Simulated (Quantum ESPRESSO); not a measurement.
# Grüneisen parameters and expansion of AlP (F-43m), part 2 of 8

Which modes of AlP drive its thermal expansion?

Experimental results on record:
- heat capacity C_P per formula unit 42 J/mol/K and bulk modulus 86 GPa near room temperature (given in “High-Throughput Prediction of Finite-Temperature Properties using the Quasi-Harmonic Approximation”, 2016, arXiv:1603.06924)

Quantum ESPRESSO 7.5; DFT LDA, scalar-relativistic, plane waves, GBRV ultrasoft pseudopotentials.

So far. Step 2 (A first coarse run): The start is under -0.86 GPa at this level and looks like an insulator or semiconductor on this mesh.

The database entry behind the starting cell differs from later determinations by our own check (0.1 to 0.3 % short, probably kX units), so it need not match the best structure at ambient conditions.

## (3) Relaxation

Phonons are second derivatives about a minimum, so cell and atoms are relaxed first, inside the symmetry of the start.

relax.in

```
 &control
    calculation='vc-relax',
    prefix='x',
    outdir='./tmp',
    pseudo_dir='./pseudo',
    tprnfor=.true.,
    tstress=.true.,
    forc_conv_thr=2.0d-05,
    etot_conv_thr=1.0d-07,
    nstep=40,
 /
 &system
    ibrav=0,
    nat=2,
    ntyp=2,
    ecutwfc=40.0,
    ecutrho=240.0,
    occupations='fixed',
    nbnd=6,
 /
 &electrons
    conv_thr=1.0d-11,
    mixing_beta=0.7,
    electron_maxstep=100,
 /
 &ions
 /
 &cell
    press_conv_thr=0.1,
 /
ATOMIC_SPECIES
 Al     26.9815  Al.upf
 P      30.9738  P.upf
CELL_PARAMETERS angstrom
     0.000000000    2.725500000    2.725500000
     2.725500000    0.000000000    2.725500000
     2.725500000    2.725500000    0.000000000
ATOMIC_POSITIONS crystal
 Al     0.000000000   0.000000000   0.000000000
 P      0.250000000   0.250000000   0.250000000
K_POINTS automatic
 8 8 8 0 0 0
```

Run with:

```bash
$ OMP_NUM_THREADS=1 mpirun -n 8 pw.x -nk 8 -in relax.in > relax.out
```

Output:

```text
[banner, memory and clock lines left out]
Program PWSCF v.7.5

     Message from routine setup:
     using ibrav=0 with symmetry is DISCOURAGED, use correct ibrav instead

     G-vector sticks info

     bravais-lattice index     =            0
     lattice parameter (alat)  =       7.2838  a.u.
     unit-cell volume          =     273.2531 (a.u.)^3
     number of atoms/cell      =            2
     number of atomic types    =            2
     number of electrons       =         8.00
     number of Kohn-Sham states=            6
     kinetic-energy cutoff     =      40.0000  Ry
     charge density cutoff     =     240.0000  Ry
     scf convergence threshold =      1.0E-11
     mixing beta               =       0.7000
     number of iterations used =            8  plain     mixing
     energy convergence thresh.=      1.0E-07
     force convergence thresh. =      2.0E-05
     press convergence thresh. =      1.0E-01
     Exchange-correlation=  SLA  PZ   NOGX NOGC
                           (   1   1   0   0   0   0   0)
     nstep                     =           40

     celldm(1)=   7.283834  celldm(2)=   0.000000  celldm(3)=   0.000000
     celldm(4)=   0.000000  celldm(5)=   0.000000  celldm(6)=   0.000000

     crystal axes: (cart. coord. in units of alat)
               a(1) = (   0.000000   0.707107   0.707107 )
               a(2) = (   0.707107   0.000000   0.707107 )
               a(3) = (   0.707107   0.707107   0.000000 )

     reciprocal axes: (cart. coord. in units 2 pi/alat)
               b(1) = ( -0.707107  0.707107  0.707107 )
               b(2) = (  0.707107 -0.707107  0.707107 )
               b(3) = (  0.707107  0.707107 -0.707107 )

     PseudoPot. # 1 for Al read from file:
     ./pseudo/Al.upf
     Pseudo is Ultrasoft + core correction, Zval =  3.0
     Using radial grid of  893 points,  3 beta functions with:
                l(1) =   0
                l(2) =   1
                l(3) =   2
     Q(r) pseudized with  8 coefficients,  rinner =    0.900   0.900   0.900
                                                       0.900   0.900

     PseudoPot. # 2 for P  read from file:
     ./pseudo/P.upf
     Pseudo is Ultrasoft + core correction, Zval =  5.0
     Using radial grid of  903 points,  6 beta functions with:
                l(1) =   0
                l(2) =   0
                l(3) =   1
                l(4) =   1
                l(5) =   2
                l(6) =   2
     Q(r) pseudized with  8 coefficients,  rinner =    1.300   1.300   1.300
                                                       1.300   1.300

     atomic species   valence    mass     pseudopotential
     Al                3.00    26.98150     Al( 1.00)
     P                 5.00    30.97380     P ( 1.00)

     24 Sym. Ops. (no inversion) found

   Cartesian axes

     site n.     atom                  positions (alat units)
         1        Al     tau(   1) = (   0.0000000   0.0000000   0.0000000  )
         2        P      tau(   2) = (   0.3535534   0.3535534   0.3535534  )

     number of k points=    29
                       cart. coord. in units 2pi/alat
        k(    1) = (   0.0000000   0.0000000   0.0000000), wk =   0.0039062
        k(    2) = (   0.0883883   0.0883883  -0.0883883), wk =   0.0312500
        k(    3) = (   0.1767767   0.1767767  -0.1767767), wk =   0.0312500
        k(    4) = (   0.2651650   0.2651650  -0.2651650), wk =   0.0312500
        k(    5) = (  -0.3535534  -0.3535534   0.3535534), wk =   0.0156250
        k(    6) = (   0.1767767   0.0000000   0.0000000), wk =   0.0234375
        k(    7) = (   0.2651650   0.0883883  -0.0883883), wk =   0.0937500
        k(    8) = (   0.3535534   0.1767767  -0.1767767), wk =   0.0937500
        k(    9) = (  -0.2651650  -0.4419417   0.4419417), wk =   0.0937500
        k(   10) = (  -0.1767767  -0.3535534   0.3535534), wk =   0.0937500
        k(   11) = (  -0.0883883  -0.2651650   0.2651650), wk =   0.0937500
        k(   12) = (   0.0000000  -0.1767767   0.1767767), wk =   0.0468750
        k(   13) = (   0.3535534   0.0000000   0.0000000), wk =   0.0234375
        k(   14) = (   0.4419417   0.0883883  -0.0883883), wk =   0.0937500
        k(   15) = (  -0.1767767  -0.5303301   0.5303301), wk =   0.0937500
        k(   16) = (  -0.0883883  -0.4419417   0.4419417), wk =   0.0937500
[...]
Dense  grid:    17153 G-vectors     FFT dimensions: (  36,  36,  36)

     Smooth grid:     9377 G-vectors     FFT dimensions: (  30,  30,  30)

     Initial potential from superposition of free atoms

     starting charge       7.9977, renormalised to       8.0000
     Starting wfcs are    8 randomized atomic wfcs

     per-process dynamical memory:    19.9 Mb

     Self-consistent Calculation

     iteration #  1     ecut=    40.00 Ry     beta= 0.70
     Davidson diagonalization with overlap
     ethr =  1.00E-02,  avg # of iterations =  3.3

     total energy              =     -22.27092023 Ry
     estimated scf accuracy    <       0.09284586 Ry

     iteration #  2     ecut=    40.00 Ry     beta= 0.70
     Davidson diagonalization with overlap
     ethr =  1.16E-03,  avg # of iterations =  2.1

     total energy              =     -22.29061927 Ry
     estimated scf accuracy    <       0.01506016 Ry

     iteration #  3     ecut=    40.00 Ry     beta= 0.70
     Davidson diagonalization with overlap
     ethr =  1.88E-04,  avg # of iterations =  2.5

     total energy              =     -22.29319368 Ry
     estimated scf accuracy    <       0.00042832 Ry

     iteration #  4     ecut=    40.00 Ry     beta= 0.70
     Davidson diagonalization with overlap
     ethr =  5.35E-06,  avg # of iterations =  6.2

     total energy              =     -22.29322683 Ry
     estimated scf accuracy    <       0.00004366 Ry

     iteration #  5     ecut=    40.00 Ry     beta= 0.70
     Davidson diagonalization with overlap
     ethr =  5.46E-07,  avg # of iterations =  4.3

     total energy              =     -22.29324448 Ry
     estimated scf accuracy    <       0.00000104 Ry

     iteration #  6     ecut=    40.00 Ry     beta= 0.70
     Davidson diagonalization with overlap
     ethr =  1.30E-08,  avg # of iterations =  5.6

     total energy              =     -22.29324852 Ry
     estimated scf accuracy    <       0.00000003 Ry

     iteration #  7     ecut=    40.00 Ry     beta= 0.70
     Davidson diagonalization with overlap
     ethr =  3.30E-10,  avg # of iterations =  4.8

     total energy              =     -22.29324855 Ry
     estimated scf accuracy    <       0.00000001 Ry

     iteration #  8     ecut=    40.00 Ry     beta= 0.70
[...]
a(3) = (   0.704701   0.704701  -0.000000 )

     reciprocal axes: (cart. coord. in units 2 pi/alat)
               b(1) = ( -0.709520  0.709520  0.709520 )
               b(2) = (  0.709520 -0.709520  0.709520 )
               b(3) = (  0.709520  0.709520 -0.709520 )

     PseudoPot. # 1 for Al read from file:
     ./pseudo/Al.upf
     Pseudo is Ultrasoft + core correction, Zval =  3.0
     Using radial grid of  893 points,  3 beta functions with:
                l(1) =   0
                l(2) =   1
                l(3) =   2
     Q(r) pseudized with  8 coefficients,  rinner =    0.900   0.900   0.900
                                                       0.900   0.900

     PseudoPot. # 2 for P  read from file:
     ./pseudo/P.upf
     Pseudo is Ultrasoft + core correction, Zval =  5.0
     Using radial grid of  903 points,  6 beta functions with:
                l(1) =   0
                l(2) =   0
                l(3) =   1
                l(4) =   1
                l(5) =   2
                l(6) =   2
     Q(r) pseudized with  8 coefficients,  rinner =    1.300   1.300   1.300
                                                       1.300   1.300

     atomic species   valence    mass     pseudopotential
     Al                3.00    26.98150     Al( 1.00)
     P                 5.00    30.97380     P ( 1.00)

     24 Sym. Ops. (no inversion) found

   Cartesian axes

     site n.     atom                  positions (alat units)
         1        Al     tau(   1) = (   0.0000000  -0.0000000  -0.0000000  )
         2        P      tau(   2) = (   0.3523506   0.3523506   0.3523506  )

     number of k points=    29
                       cart. coord. in units 2pi/alat
[...]
k(   22) = (   0.3547602   0.1773801   0.0000000), wk =   0.0937500
        k(   23) = (  -0.2660702  -0.4434503   0.6208304), wk =   0.1875000
        k(   24) = (  -0.1773801  -0.3547602   0.5321404), wk =   0.0937500
        k(   25) = (  -0.1773801  -0.5321404   0.7095205), wk =   0.0937500
        k(   26) = (  -0.0886901  -0.4434503   0.6208304), wk =   0.1875000
        k(   27) = (   0.0000000  -0.3547602   0.5321404), wk =   0.0937500
        k(   28) = (  -0.7095205   0.1773801   0.0000000), wk =   0.0468750
        k(   29) = (  -0.7095205   0.3547602   0.0000000), wk =   0.0234375

     Dense  grid:    16889 G-vectors     FFT dimensions: (  36,  36,  36)

     Smooth grid:     9305 G-vectors     FFT dimensions: (  30,  30,  30)

     Initial potential from superposition of free atoms

     starting charge       7.9977, renormalised to       8.0000
     Starting wfcs are    8 randomized atomic wfcs

     per-process dynamical memory:    29.0 Mb

     Self-consistent Calculation

[...]
total energy              =     -22.29331041 Ry
[...]
iteration #  4     ecut=    40.00 Ry     beta= 0.70
     Davidson diagonalization with overlap
     ethr =  4.14E-06,  avg # of iterations =  2.8

     total energy              =     -22.29332664 Ry
     estimated scf accuracy    <       0.00001366 Ry

     iteration #  5     ecut=    40.00 Ry     beta= 0.70
     Davidson diagonalization with overlap
     ethr =  1.71E-07,  avg # of iterations =  2.8

     total energy              =     -22.29333182 Ry
     estimated scf accuracy    <       0.00000010 Ry

     iteration #  6     ecut=    40.00 Ry     beta= 0.70
     Davidson diagonalization with overlap
     ethr =  1.21E-09,  avg # of iterations =  6.6

     total energy              =     -22.29333253 Ry
     estimated scf accuracy    <          7.4E-09 Ry

     iteration #  7     ecut=    40.00 Ry     beta= 0.70
     Davidson diagonalization with overlap
     ethr =  9.27E-11,  avg # of iterations =  2.8

     total energy              =     -22.29333254 Ry
     estimated scf accuracy    <          3.0E-10 Ry

     iteration #  8     ecut=    40.00 Ry     beta= 0.70
     Davidson diagonalization with overlap
     ethr =  3.77E-12,  avg # of iterations =  3.9

     total energy              =     -22.29333254 Ry
     estimated scf accuracy    <          1.3E-11 Ry

     iteration #  9     ecut=    40.00 Ry     beta= 0.70
     Davidson diagonalization with overlap
     ethr =  1.57E-13,  avg # of iterations =  3.2

     total energy              =     -22.29333254 Ry
     estimated scf accuracy    <          4.8E-13 Ry

     iteration # 10     ecut=    40.00 Ry     beta= 0.70
     Davidson diagonalization with overlap
     ethr =  1.00E-13,  avg # of iterations =  1.1

     total energy              =     -22.29333254 Ry
     estimated scf accuracy    <          1.2E-13 Ry

     iteration # 11     ecut=    40.00 Ry     beta= 0.70
     Davidson diagonalization with overlap
     ethr =  1.00E-13,  avg # of iterations =  1.0

     End of self-consistent calculation

          k = 0.0000 0.0000 0.0000 (  1139 PWs)   bands (ev):

[...]
k = 0.1774 0.1774-0.1774 (  1164 PWs)   bands (ev):

[...]
k = 0.2661 0.2661-0.2661 (  1155 PWs)   bands (ev):

[...]
k = 0.1774 0.0000-0.0000 (  1163 PWs)   bands (ev):

[...]
k = 0.2661 0.0887-0.0887 (  1160 PWs)   bands (ev):

[...]
k = 0.3548 0.1774-0.1774 (  1151 PWs)   bands (ev):

[...]
k = 0.3548 0.0000-0.0000 (  1174 PWs)   bands (ev):

[...]
k = 0.4435 0.0887-0.0887 (  1157 PWs)   bands (ev):

[...]
k =-0.0000-0.3548 0.3548 (  1159 PWs)   bands (ev):

[...]
k = 0.5321 0.0000-0.0000 (  1150 PWs)   bands (ev):

[...]
k =-0.0887-0.6208 0.6208 (  1150 PWs)   bands (ev):

[...]
k =-0.0000-0.5321 0.5321 (  1144 PWs)   bands (ev):

[...]
k =-0.7095-0.0000 0.0000 (  1162 PWs)   bands (ev):

[...]
k = 0.3548 0.1774 0.0000 (  1153 PWs)   bands (ev):

[...]
k =-0.2661-0.4435 0.6208 (  1150 PWs)   bands (ev):

[...]
k =-0.1774-0.3548 0.5321 (  1154 PWs)   bands (ev):

[...]
k =-0.1774-0.5321 0.7095 (  1171 PWs)   bands (ev):

    -4.6951   0.2748   2.3818   2.9098   7.8496   8.7654

          k =-0.0887-0.4435 0.6208 (  1157 PWs)   bands (ev):

    -4.3185  -0.0889   1.6756   2.7352   8.2485  10.1295

          k = 0.0000-0.3548 0.5321 (  1153 PWs)   bands (ev):

    -4.4488   0.0500   1.5169   3.0717   8.7189  10.5082

          k =-0.7095 0.1774 0.0000 (  1156 PWs)   bands (ev):

    -4.1988  -0.2844   2.2328   2.3762   7.5017   8.4374

          k =-0.7095 0.3548 0.0000 (  1144 PWs)   bands (ev):

    -4.1710  -0.0513   1.6903   2.0478   9.2061  10.8505

     highest occupied, lowest unoccupied level (ev):     4.9757    6.3904

!    total energy              =     -22.29333254 Ry
     estimated scf accuracy    <          4.3E-15 Ry

     The total energy is the sum of the following terms:
     one-electron contribution =       3.60792293 Ry
     hartree contribution      =       1.81926989 Ry
     xc contribution           =     -10.19218567 Ry
     ewald contribution        =     -17.52833969 Ry

     convergence has been achieved in  11 iterations

     Forces acting on atoms (cartesian axes, Ry/au):

     atom    1 type  1   force =     0.00000000    0.00000000    0.00000000
     atom    2 type  2   force =     0.00000000    0.00000000    0.00000000

     Total force =     0.000000     Total SCF correction =     0.000000

     Computing stress (Cartesian axis) and pressure

          total   stress  (Ry/bohr**3)                   (kbar)     P=       -0.01
  -0.00000004  -0.00000000   0.00000000           -0.01       -0.00        0.00
   0.00000000  -0.00000004   0.00000000            0.00       -0.01        0.00
  -0.00000000   0.00000000  -0.00000004           -0.00        0.00       -0.01

     XML data file, charge density, pseudopotentials, collected wavefunctions
```

Wall time 3.9 s (8 MPI ranks of Arm Neoverse V2, shared host).

Step by step:

```csv
step,energy less that of the first step (eV),largest force (eV/Å),volume (Å³)
1,0.0000,0.0000,40.49
2,-0.0008,0.0000,40.31
3,-0.0012,0.0000,40.08
4,-0.0012,0.0000,40.08
5,-0.0011,0.0000,40.08
```

```csv
"conventional cell, symmetrised",before,after,change
a (Å),5.451,5.432,-0.3 %
b (Å),5.451,5.432,-0.3 %
c (Å),5.451,5.432,-0.3 %
volume (Å³/atom),20.25,20.04,-1.0 %
```

Final coordinates:

```
Al P
1.0
     0.00000    2.71623    2.71623
     2.71623    0.00000    2.71623
     2.71623    2.71623    0.00000
Al P
1 1
Direct
  0.00000 0.00000 0.00000
  0.25000 0.25000 0.25000
```

Numbers from this step:

| Property | Result |
| --- | --- |
| volume per atom | 20.04 Å³ |
| pressure | -0.001 GPa |
| gap on the k-mesh | 1.415 eV |

After the last step pw.x solved the final cell once more on a basis chosen for it, which moves the energy without moving the atoms.

[end of part 2 of 8]

[Logs are printed without paths, hosts, clocks, repeated set-up lines and the standing remarks that a program may print on its own settings, such as how far it seeks lower states.]

[Hosts, paths, dates, database ids (printed as entryN), source tags and the programs' standing remarks are cut or masked in the printed files.]

[A step with changed settings may run another functional than the one named; its input shows which.]

[Of the runs on displaced cells, only some may be shown.]
